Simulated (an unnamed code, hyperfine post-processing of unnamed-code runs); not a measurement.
# From spin density to shift: 7Li in LiMnF4

A spin-polarised calculation (DFT, PBEsol+U, plane-wave PAW, default files (PAW set soft_2), collinear spin, scalar-relativistic; the unnamed code) with all Mn moments parallel (S = 2 each) puts a spin density ρ↑ − ρ↓ of 0.008432 e/Å³, counted along the moments, at one Li nucleus (8 Mn through links of 129° (8)). Take g = 2, spin-only moments and Θ = 0 K (a pure Curie law); γ/2π of 7Li is 16.5483 MHz/T.

**Task.** Find the contact field, the hyperfine constant and the contact shift at 320 K and 360 K, supposing that the crystal is a paramagnet with these local moments at both.

1. A spin density ρ_s carries a moment density μB ρ_s, and the contact field is B_c = (2μ₀/3) μB ρ_s. For 1 e/Å³ that is 7.769 T, so B_c = 0.06551 T.

2. With H = A S·I summed over the ions, A = γB_c/(2πS) = 16.5483 × 0.06551 / 2 = 0.542 MHz.

3. In a field B0 the paramagnet reaches only a fraction of saturation, M/M_sat = g μB (S + 1) B0 / [3 k_B (T − Θ)]. At 320 K this is 4.1982e-03 per tesla, or 2.96 % at 7.05 T.

4. The shift is that fraction of B_c over B0, so B0 drops out: δ = 0.06551 × 4.1982e-03 × 10⁶ = 275 ppm at 320 K.

5. At 360 K it scales by (320 − Θ)/(360 − Θ) = 0.889, to 244 ppm.

6. The sign says that the spin at the nucleus is parallel to the Mn moments, as where half-filled orbitals delocalise onto the site. Over this level and the 2 others of the session's ladder with the same moment and an open gap (any hybrids aside), the field runs from 0.0655 to 0.105 T. Spin flips in this cell gave a rough Θ of 102 K, not relied on, which would scale the first shift by 1.47. Orbital and pseudocontact parts are not included.

Measured cost: 14 s on 4 threads of Arm Neoverse V1, shared host (unnamed code, SCF and fields at the nuclei, PBEsol+U, spin-polarised, LiMnF4, 12 atoms, k-mesh 4×5×5, cutoff 420 eV).

[Hosts, paths, dates, database ids (printed as entryN), source tags and the programs' standing remarks are cut or masked in the printed files.]
